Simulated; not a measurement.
# Ga_Sr (+1) in a 54-atom cell of SrO (Fm-3m)

How does the lattice of SrO (Fm-3m) respond to Ga_Sr at charge +1, and which states lie at the filling edge? The model is a cell of 54 host atoms with 1 Sr taken out and 1 Ga put in.

Main program and level: unnamed code; plane-wave PAW DFT, r2SCAN; relaxation and single points of a defect supercell at fixed charge in a uniform background.

## (1) The structure

The cell holds 54 atoms: 26 Sr, 27 O and 1 Ga. Cell: a = 10.947 Å, b = 10.947 Å, c = 10.947 Å, α = 60.0°, β = 60.0°, γ = 60.0°. It derives from SrO (space group Fm-3m). Nearest the centre at fractional (0.500, 0.500, 0.500): Ga27 at 0.00 Å, O30 at 2.58 Å, O36 at 2.58 Å, O52 at 2.58 Å, O48 at 2.58 Å, O46 at 2.58 Å, O34 at 2.58 Å, Sr11 at 3.65 Å. The cell carries charge +1.

The host's dielectric constants go in as inputs: 3.86 for the electrons alone, 21.43 with the ions, computed on the host (DFPT, PBEsol, on the r2SCAN cell), and a cell off the functional's own equilibrium shifts the ionic part.

The cell's shortest repeat is 10.9 Å.

## (2) Relaxation, r2SCAN

Each atom starts 0.05 Å or so off its site in a random direction: a symmetric start keeps its symmetry, and would miss off-centre moves and Jahn–Teller distortions. Forces are taken at one point at (¼, ¼, ¼). The cell holds 1 electron fewer than the neutral one, with a uniform background that keeps it neutral on the whole.

Contents of qp1.relax/input.yaml:

```yaml
crystal:
  lattice:
    - [0.0, 7.74040792, 7.74040792]
    - [7.74040792, 0.0, 7.74040792]
    - [7.74040792, 7.74040792, 0.0]
  atoms:
    - { symbol: Sr, position: [0.16666667, 0.16666667, 0.16666667] }
    - { symbol: O, position: [0.0, 0.0, 0.0] }
    - { symbol: Sr, position: [0.16666667, 0.16666667, 0.5] }
    - { symbol: O, position: [0.0, 0.0, 0.33333333] }
    - { symbol: Sr, position: [0.16666667, 0.16666667, 0.83333333] }
    - { symbol: O, position: [0.0, 0.0, 0.66666667] }
    - { symbol: Sr, position: [0.16666667, 0.5, 0.16666667] }
    - { symbol: O, position: [0.0, 0.33333333, 0.0] }
    - { symbol: Sr, position: [0.16666667, 0.5, 0.5] }
    - { symbol: O, position: [0.0, 0.33333333, 0.33333333] }
    - { symbol: Sr, position: [0.16666667, 0.5, 0.83333333] }
    - { symbol: O, position: [0.0, 0.33333333, 0.66666667] }
    - { symbol: Sr, position: [0.16666667, 0.83333333, 0.16666667] }
    - { symbol: O, position: [0.0, 0.66666667, 0.0] }
    - { symbol: Sr, position: [0.16666667, 0.83333333, 0.5] }
    - { symbol: O, position: [0.0, 0.66666667, 0.33333333] }
    - { symbol: Sr, position: [0.16666667, 0.83333333, 0.83333333] }
    - { symbol: O, position: [0.0, 0.66666667, 0.66666667] }
    - { symbol: Sr, position: [0.5, 0.16666667, 0.16666667] }
    - { symbol: O, position: [0.33333333, 0.0, 0.0] }
    - { symbol: Sr, position: [0.5, 0.16666667, 0.5] }
    - { symbol: O, position: [0.33333333, 0.0, 0.33333333] }
    - { symbol: Sr, position: [0.5, 0.16666667, 0.83333333] }
    - { symbol: O, position: [0.33333333, 0.0, 0.66666667] }
    - { symbol: Sr, position: [0.5, 0.5, 0.16666667] }
    - { symbol: O, position: [0.33333333, 0.33333333, 0.0] }
    - { symbol: Ga, position: [0.5, 0.5, 0.5] }
    - { symbol: O, position: [0.33333333, 0.33333333, 0.33333333] }
    - { symbol: Sr, position: [0.5, 0.5, 0.83333333] }
    - { symbol: O, position: [0.33333333, 0.33333333, 0.66666667] }
    - { symbol: Sr, position: [0.5, 0.83333333, 0.16666667] }
    - { symbol: O, position: [0.33333333, 0.66666667, 0.0] }
    - { symbol: Sr, position: [0.5, 0.83333333, 0.5] }
    - { symbol: O, position: [0.33333333, 0.66666667, 0.33333333] }
    - { symbol: Sr, position: [0.5, 0.83333333, 0.83333333] }
    - { symbol: O, position: [0.33333333, 0.66666667, 0.66666667] }
    - { symbol: Sr, position: [0.83333333, 0.16666667, 0.16666667] }
    - { symbol: O, position: [0.66666667, 0.0, 0.0] }
    - { symbol: Sr, position: [0.83333333, 0.16666667, 0.5] }
    - { symbol: O, position: [0.66666667, 0.0, 0.33333333] }
    - { symbol: Sr, position: [0.83333333, 0.16666667, 0.83333333] }
    - { symbol: O, position: [0.66666667, 0.0, 0.66666667] }
    - { symbol: Sr, position: [0.83333333, 0.5, 0.16666667] }
    - { symbol: O, position: [0.66666667, 0.33333333, 0.0] }
    - { symbol: Sr, position: [0.83333333, 0.5, 0.5] }
    - { symbol: O, position: [0.66666667, 0.33333333, 0.33333333] }
    - { symbol: Sr, position: [0.83333333, 0.5, 0.83333333] }
    - { symbol: O, position: [0.66666667, 0.33333333, 0.66666667] }
    - { symbol: Sr, position: [0.83333333, 0.83333333, 0.16666667] }
    - { symbol: O, position: [0.66666667, 0.66666667, 0.0] }
    - { symbol: Sr, position: [0.83333333, 0.83333333, 0.5] }
    - { symbol: O, position: [0.66666667, 0.66666667, 0.33333333] }
    - { symbol: Sr, position: [0.83333333, 0.83333333, 0.83333333] }
    - { symbol: O, position: [0.66666667, 0.66666667, 0.66666667] }
  host:
    repeats: [3, 3, 3]
    atoms:
      - { symbol: Sr, position: [0.5, 0.5, 0.5] }
      - { symbol: O, position: [0.0, 0.0, 0.0] }
total_charge: 1
basis:
  ecutwfc: 500
  xc_grid: 2
hamiltonian:
  xc: r2scan
  pseudopotentials: { kind: paw, paw: { folder: soft_1 } }
kpoints:
  mp_grid: { grid: [1, 1, 1], shift: [0.25, 0.25, 0.25] }
scf:
  occupations: { method: fixed }
  max_iter: 80
output:
  forces: true
  charged_corrections:
    epsilon: 3.86
    static_epsilon: 21.43
    defect_position: [0.5, 0.5, 0.5]
relax:
  f_tol: 0.02
  max_steps: 80
  random_displacement: { amplitude: 0.05, seed: 9966 }
checkpoint:
  write: "../qp1.relax.run"
  compress: false
  write_wavefunctions: true
  write_every: 100000
```

The run is started by

```
$ dft run input.yaml --threads 4 --pin off --max-ram 15073MiB --backend cpu --events-out ev --progress --plain --runs-dir out
```

Numbers of over 12 decimals in the logs are rounded to 6 here.

Output:

```text
[... repeated set-up lines and file paths are left out, and long positions are rounded to six places ...]
Engine: dft, aarch64-unknown-linux-gnu
Pseudopotentials: kind: paw
Pseudopotential: Sr, paw, valence charge 10, recommended cutoff 500 eV (meta_gga), soft_1/Sr.paw
Pseudopotential: O, paw, valence charge 6, recommended cutoff 500 eV (meta_gga), soft_1/O.paw
Pseudopotential: Ga, paw, valence charge 13, recommended cutoff 500 eV (meta_gga), soft_1/Ga.paw
Functional definition: r2SCAN
  parameter k0 = 0.174
  parameter k1 = 0.065
  parameter a1 = 4.9479
  exchange = r2scan_x(k0 = k0, k1 = k1, a1 = a1)
  correlation = r2scan_c
Crystal: 54 atoms, lattice volume = 927.516 Å³
Basis set: ecut = 500 eV, 23505 PW (Γ), exchange–correlation on 160×160×160 points (8 copies of the dense FFT grid, shifted against one another)
Bands: 271, of which v1, the nominal top of the filled ones, is band 217 counted from 1 (216 counted from 0)
Symmetry: 1 space group operations
k-points: 1
Non-local potential: Sr, projectors of the file, l = 0: 3, l = 1: 2, l = 2: 2
Non-local potential: O, projectors of the file, l = 0: 2, l = 1: 2, l = 2: 1
Non-local potential: Ga, projectors of the file, l = 0: 2, l = 1: 2, l = 2: 3, l = 3: 1
PAW form: soft (Blöchl's): semilocal exchange-correlation on the pseudo side does not see the compensation charge
PAW frozen core: Sr, regenerated for the run's functional (the file was generated under x = pbe(κ = 0.804, μ = 0.219515), c = pbe(β = 0.066725))
PAW frozen core: O, regenerated for the run's functional (the file was generated under x = pbe(κ = 0.804, μ = 0.219515), c = pbe(β = 0.066725))
PAW frozen core: Ga, regenerated for the run's functional (the file was generated under x = pbe(κ = 0.804, μ = 0.219515), c = pbe(β = 0.066725))
PAW one-centre angular grid: Sr, 302 points (default); XC on 160 Gauss nodes
PAW one-centre angular grid: O, 302 points (default); XC on 160 Gauss nodes
PAW one-centre angular grid: Ga, 590 points (default); XC on 160 Gauss nodes
Initial density: superposition of atomic densities (chi_scale 0.1, normalization cell, long waves kept (reshape's long-wave potential 0.17 eV rms))
Initial wavefunctions: pseudopotential atomic-orbital guess
Functional: x = r2scan, c = r2scan; τ floored in thin density (d = 2e-4 eV/Å³)
SCF iter   1: F=—  HF=-111673.866464 eV  |F-HF|=—  |Δ(HF+E_count)|=         —  Δρ=7.40e-2  dr2=5.22e1  dr2_τ=1.98e0  ethr=3.10e-3  ⟨swp⟩=14.0  Hψ=1575  notcnv=0  defer=53
preconditioner: auto → Resta (q_TF=auto, 2.404 Å⁻¹)  ε∞=3.2  [insulator: Δε(μ)=2.394 eV  Ē_g=16.009 eV  n_scr=228 (ndim 8)  ℏωp=23.8 eV  f_vac=0.000  ε∞_Penn≈3.2]
SCF iter   2: F=—  HF=-111669.090247 eV  |F-HF|=—  |Δ(HF+E_count)|=    4.78e0  Δρ=3.08e-2  dr2=1.23e1  dr2_τ=1.19e0  ethr=3.10e-3  ⟨swp⟩=4.0  Hψ=559  notcnv=0  defer=50
SCF iter   3: F=—  HF=-111668.455491 eV  |F-HF|=—  |Δ(HF+E_count)|=   6.35e-1  Δρ=1.65e-2  dr2=2.51e0  dr2_τ=2.16e-1  ethr=2.83e-3  ⟨swp⟩=3.0  Hψ=380  notcnv=0  defer=50
SCF iter   4: F=—  HF=-111668.917460 eV  |F-HF|=—  |Δ(HF+E_count)|=   4.62e-1  Δρ=4.73e-3  dr2=1.87e-1  dr2_τ=1.27e-2  ethr=5.77e-4  ⟨swp⟩=5.0  Hψ=456  notcnv=0  defer=52
SCF iter   5: F=—  HF=-111668.981554 eV  |F-HF|=—  |Δ(HF+E_count)|=   6.41e-2  Δρ=2.81e-3  dr2=7.31e-2  dr2_τ=6.66e-3  ethr=4.32e-5  ⟨swp⟩=5.0  Hψ=419  notcnv=0  defer=53
SCF iter   6: F=—  HF=-111668.964603 eV  |F-HF|=—  |Δ(HF+E_count)|=   1.70e-2  Δρ=8.64e-4  dr2=5.81e-3  dr2_τ=6.24e-4  ethr=1.68e-5  ⟨swp⟩=3.0  Hψ=416  notcnv=0  defer=52
SCF iter   7: F=—  HF=-111668.967321 eV  |F-HF|=—  |Δ(HF+E_count)|=   2.72e-3  Δρ=4.58e-4  dr2=1.73e-3  dr2_τ=1.76e-4  ethr=1.34e-6  ⟨swp⟩=3.0  Hψ=484  notcnv=0  defer=52
SCF iter   8: F=—  HF=-111668.967198 eV  |F-HF|=—  |Δ(HF+E_count)|=   1.22e-4  Δρ=1.30e-4  dr2=1.08e-4  dr2_τ=1.61e-5  ethr=4.00e-7  ⟨swp⟩=2.0  Hψ=413  notcnv=0  defer=52
SCF iter   9: F=—  HF=-111668.967240 eV  |F-HF|=—  |Δ(HF+E_count)|=   4.20e-5  Δρ=8.57e-5  dr2=6.26e-5  dr2_τ=6.51e-6  ethr=2.49e-8  ⟨swp⟩=2.0  Hψ=411  notcnv=0  defer=52
SCF iter  10: F=-111668.967236 eV  HF=-111668.967237 eV  |F-HF|=1.07e-6  |Δ(HF+E_count)|=   3.42e-6  Δρ=1.96e-5  dr2=3.31e-6  dr2_τ=3.99e-7  ethr=2.30e-9  ⟨swp⟩=3.0  Hψ=974  notcnv=0
SCF 1 converged in 10 iterations: F = -111668.967236 eV  dr2 = 3.31e-6
  greatest PAW one-centre occupation: 0.995 electrons in one spin orbital (limit 2), on the Ga atom at site 26 (counted from 0), in its partial waves of l = 2
relax step   1: F+E_penalty+E_count = -111668.96723585 eV  Δ(F+E_penalty+E_count) = +0.000e0 eV  max|allowed force component| = 1.428e0 eV/Å  Δτ_max = 0.0000 Å  (10 SCF iters, dr2 threshold 1.00e-5 eV, accepted)
[... the SCF cycles and remarks between the steps are left out from here to the last step ...]
relax step   2: F+E_penalty+E_count = -111670.19593280 eV  Δ(F+E_penalty+E_count) = -1.229e0 eV  max|allowed force component| = 7.959e-1 eV/Å  Δτ_max = 0.1949 Å  (7 SCF iters, dr2 threshold 1.00e-4 eV, accepted)
relax step   3: F+E_penalty+E_count = -111670.88372246 eV  Δ(F+E_penalty+E_count) = -6.878e-1 eV  max|allowed force component| = 3.296e-1 eV/Å  Δτ_max = 0.1937 Å  (7 SCF iters, dr2 threshold 3.96e-5 eV, accepted)
relax step   4: F+E_penalty+E_count = -111671.16189885 eV  Δ(F+E_penalty+E_count) = -2.782e-1 eV  max|allowed force component| = 5.436e-1 eV/Å  Δτ_max = 0.1675 Å  (7 SCF iters, dr2 threshold 1.86e-5 eV, accepted)
relax step   5: F+E_penalty+E_count = -111671.43842259 eV  Δ(F+E_penalty+E_count) = -2.765e-1 eV  max|allowed force component| = 6.042e-1 eV/Å  Δτ_max = 0.1952 Å  (7 SCF iters, dr2 threshold 5.07e-5 eV, accepted)
relax step   6: F+E_penalty+E_count = -111671.66140258 eV  Δ(F+E_penalty+E_count) = -2.230e-1 eV  max|allowed force component| = 3.843e-1 eV/Å  Δτ_max = 0.1949 Å  (6 SCF iters, dr2 threshold 1.00e-4 eV, accepted)
relax step   7: F+E_penalty+E_count = -111671.84543200 eV  Δ(F+E_penalty+E_count) = -1.840e-1 eV  max|allowed force component| = 1.091e-1 eV/Å  Δτ_max = 0.1026 Å  (6 SCF iters, dr2 threshold 5.97e-5 eV, accepted)
relax step   8: F+E_penalty+E_count = -111671.85172977 eV  Δ(F+E_penalty+E_count) = -6.298e-3 eV  max|allowed force component| = 1.747e-2 eV/Å  Δτ_max = 0.0137 Å  (6 SCF iters, dr2 threshold 9.59e-7 eV, accepted)
iter 1 solved again at ethr=1.56e-10 eV; its pass at ethr=3.10e-3 eV (dr2=6.77e-7 eV) is discarded
SCF iter   1: F=—  HF=-111671.851730 eV  |F-HF|=—  |Δ(HF+E_count)|=         —  Δρ=9.17e-6  dr2=6.78e-7  dr2_τ=7.01e-8  ethr=1.56e-10  ⟨swp⟩=1.0  Hψ=662  notcnv=0  defer=50
SCF iter   2: F=—  HF=-111671.851730 eV  |F-HF|=—  |Δ(HF+E_count)|=   2.73e-8  Δρ=3.51e-6  dr2=1.00e-7  dr2_τ=2.30e-8  ethr=2.30e-11  ⟨swp⟩=4.0  Hψ=989  notcnv=0
SCF iter   3: F=-111671.851730 eV  HF=-111671.851730 eV  |F-HF|=1.39e-8  |Δ(HF+E_count)|=   1.21e-8  Δρ=1.74e-6  dr2=3.03e-8  dr2_τ=1.45e-9  ethr=2.30e-11  ⟨swp⟩=4.0  Hψ=764  notcnv=0
SCF 9 converged in 3 iterations: F = -111671.851730 eV  dr2 = 3.03e-8
relax step   9: F+E_penalty+E_count = -111671.85173012 eV  Δ(F+E_penalty+E_count) = -3.472e-7 eV  max|allowed force component| = 1.763e-2 eV/Å  Δτ_max = 0.0000 Å  (3 SCF iters, accepted)
NSCF: frozen V_eff on 1 k-points
the band table was solved once a step of the walk had ended and its energy, with any forces and stress, was formed, with the checks that follow a solve (1451 applications of the Hamiltonian). They found nothing against the state; [...]
iter 1 solved again at ethr=7.01e-12 eV; its pass at ethr=3.10e-3 eV (dr2=3.04e-8 eV) is discarded
SCF iter   1: F=—  HF=-111671.851730 eV  |F-HF|=—  |Δ(HF+E_count)|=         —  Δρ=1.73e-6  dr2=3.03e-8  dr2_τ=1.45e-9  ethr=7.01e-12  ⟨swp⟩=2.0  Hψ=944  notcnv=0
SCF iter   2: F=-111671.851730 eV  HF=-111671.851730 eV  |F-HF|=5.97e-9  |Δ(HF+E_count)|=   1.09e-8  Δρ=1.09e-6  dr2=1.28e-8  dr2_τ=4.72e-10  ethr=6.98e-12  ⟨swp⟩=3.0  Hψ=655  notcnv=0
SCF 10 converged in 2 iterations: F = -111671.851730 eV  dr2 = 1.28e-8
NSCF: frozen V_eff on 1 k-points
the band table was solved once a step of the walk had ended and its energy, with any forces and stress, was formed, with the checks that follow a solve (963 applications of the Hamiltonian). They found nothing against the state; [...]
SCF converged after 2 iterations
Free energy (F): -111671.851730 eV
Harris-Foulkes:  -111671.851730 eV  (|F-HF|=5.97e-9)
Internal energy: -111671.851730 eV  (E = F + TS)
E sigma→0 (E₀):  -111671.851730 eV
Fermi energy:    7.407583 eV
--- Per-component energies (eV) ---
  E_band       = -1957.987453
  E_kinetic    = 10804.548875
  E_local      = -25568.186950  (includes V_loc(G=0)·N_el)
  E_nonlocal   = 7352.189878
  E_hartree    = 7557.406827
  E_xc         = -6305.594706
  E_vxc        = -7313.288575  (∫ρ·V_xc dr)
  E_paw        = -76961.434913  (= ΣΔE_a)
  E_vpaw       = -2768.515407  (= ΣTr[D̂ρ^β])
  E_aug_tail   = 0.007246  (compensation charges beyond the density's cutoff)
  E_vtau       = 420.444534  (kinetic-family band-sum trace: ∫τ·v_τ [+ j·A + Jᵃ·Aᵃ] dr)
  E_ewald      = -28545.475571
  E_core_change = -5.312417  (= ΣΔE_core)
  E_smearing   = -0.000000  (= −TS)
  E_closure    = -0.000000  (closes the sum)
  E_deformation_potential = 18.325291  (in the stress; not in F)
  Σ components = -111671.851730   (vs F -111671.851730, Δ=0.00e0)
--- Forces (eV/Å), atoms counted from 1 ---
  atom   1  Sr    -0.00278943    -0.00158050    -0.00124020
  atom   2  O     -0.00045285     0.00060587     0.00014695
  [... 6 atoms left out ...]
  atom   9  Sr     0.00044152    -0.00371831    -0.00012837
  [... 1 atom left out ...]
  atom  11  Sr     0.00698064    -0.00002453    -0.00276379
  [... 3 atoms left out ...]
  atom  15  Sr    -0.00403630     0.00316910    -0.00041905
  [... 11 atoms left out ...]
  atom  27  Ga    -0.00672334     0.00476835     0.00109934
  [... 2 atoms left out ...]
  atom  30  O     -0.00159827     0.00160592    -0.01101156
  [... 3 atoms left out ...]
  atom  34  O     -0.00141703    -0.00199783    -0.00084440
  [... 1 atom left out ...]
  atom  36  O      0.00323404     0.00158917     0.00190368
  [... 9 atoms left out ...]
  atom  46  O      0.00658028    -0.00824862     0.00002460
  [... 1 atom left out ...]
  atom  48  O      0.01022130    -0.00696710     0.00026671
  [... 3 atoms left out ...]
  atom  52  O     -0.00095982     0.00124335     0.01117554
  [... 2 atoms left out ...]
  max |Σ_I F_I| component: 4.51e-3 eV/Å
--- Charged-cell corrections in eV (Makov–Payne, q = +1.000 e, ε = 21.430) ---
  F (periodic)     = -111671.851730  (uncorrected; the corrections below are reported, never added to it)
  E_corr1          = +0.099502  (monopole, q²α_M/2εL)
  F Makov-Payne    = -111671.752228  (F + E_corr1; no measured alignment; for a localised charge, not one spread in a band: unchecked)
  no potential alignment in this run, which stands beside a crystal: run the host's input off dft write-host-input, and read the two finished runs by dft place-levels (neither reads a slab, a wire or a sheet, whose cell leaves a vacuum)
--- Band table (eV) ---
  k-point 0: bands = ["-26.2339", "-26.2242", "-26.0996", "-26.0850", [... 263 left out ...] "15.3903", "15.4201", "15.5196", "15.5951"]
--- Relaxed structure (9 steps of the walk, 9 accepted, 0 SCFs on fresh bases) ---
  F+E_penalty+E_count = -111671.85173012 eV   max|allowed force component| = 1.763e-2 eV/Å
  atoms:
    - { symbol: Sr, position: [0.168604, 0.165895, 0.166129] }
    - { symbol: O, position: [-0.012188, 0.011712, 0.000601] }
    [... 6 atoms left out ...]
    - { symbol: Sr, position: [0.175741, 0.505759, 0.493192] }
    [... 1 atom left out ...]
    - { symbol: Sr, position: [0.175853, 0.505699, 0.825791] }
    [... 3 atoms left out ...]
    - { symbol: Sr, position: [0.176708, 0.822856, 0.500578] }
    [... 11 atoms left out ...]
    - { symbol: Ga, position: [0.554805, 0.444730, 0.500604] }
    [... 2 atoms left out ...]
    - { symbol: O, position: [0.384732, 0.377528, 0.619241] }
    [... 3 atoms left out ...]
    - { symbol: O, position: [0.316793, 0.682732, 0.316614] }
    [... 1 atom left out ...]
    - { symbol: O, position: [0.316819, 0.682726, 0.684558] }
    [... 9 atoms left out ...]
    - { symbol: O, position: [0.659067, 0.340483, 0.355010] }
    [... 1 atom left out ...]
    - { symbol: O, position: [0.659083, 0.340426, 0.646175] }
    [... 3 atoms left out ...]
    - { symbol: O, position: [0.622031, 0.614789, 0.381956] }
    [... 2 atoms left out ...]
```

Elapsed: 3.3 min, on 4 threads of Arm Neoverse V1, shared host; peak memory 2.3 GiB; 13 min of CPU time.

Step by step:

| step | energy less that of the first step (eV) | largest force component (eV/Å) |
| --- | --- | --- |
| 1 | 0.0000 | 1.4278 |
| 2 | -1.2287 | 0.7959 |
| 3 | -1.9165 | 0.3296 |
| 4 | -2.1947 | 0.5436 |
| 5 | -2.4712 | 0.6042 |
| 6 | -2.6942 | 0.3843 |
| 7 | -2.8782 | 0.1091 |
| 8 | -2.8845 | 0.0175 |
| 9 | -2.8845 | 0.0176 |

The atoms that moved most (Å, from the sites as typed, ahead of the random displacement, the mean shift of all atoms taken out):

| atom | dx | dy | dz | length |
| --- | --- | --- | --- | --- |
| O30 | -0.029 | 0.029 | 0.744 | 0.745 |
| O52 | -0.029 | 0.029 | -0.743 | 0.745 |
| Ga27 | -0.427 | 0.427 | 0.000 | 0.604 |
| O34 | -0.009 | -0.260 | 0.000 | 0.260 |
| O36 | 0.259 | 0.009 | 0.000 | 0.259 |
| O46 | 0.220 | 0.107 | 0.000 | 0.244 |
| O48 | -0.107 | -0.219 | 0.000 | 0.244 |
| Sr39 | -0.096 | 0.096 | 0.000 | 0.135 |

The largest force component ends at 0.0176 eV/Å, within the tolerance of 0.02 eV/Å. The energy fell by 2.88 eV, counted from the randomly displaced start.

Neighbours of Ga27 at the end:

| atom | distance (Å) |
| --- | --- |
| O30 | 1.921 |
| O52 | 1.921 |
| O48 | 1.960 |
| O46 | 1.960 |
| Sr39 | 3.181 |
| O36 | 3.293 |
| O34 | 3.293 |
| Sr45 | 3.402 |
| Sr21 | 3.402 |
| Sr23 | 3.402 |
| Sr43 | 3.403 |

(Part 1 of 2 ends here.)

[Logs are printed without paths, hosts, clocks, repeated set-up lines and the standing remarks that a program may print on its own settings, such as how far it seeks lower states.]

[Hosts, paths, dates, database ids (printed as entryN), source tags and the programs' standing remarks are cut or masked in the printed files.]

[A defect's name tells the site on which it was built; relaxed atoms can leave that site.]

[For some hosts the program warned that the k-mesh of the response run may be too coarse for force constants and the static dielectric constant; such warnings are not shown here.]
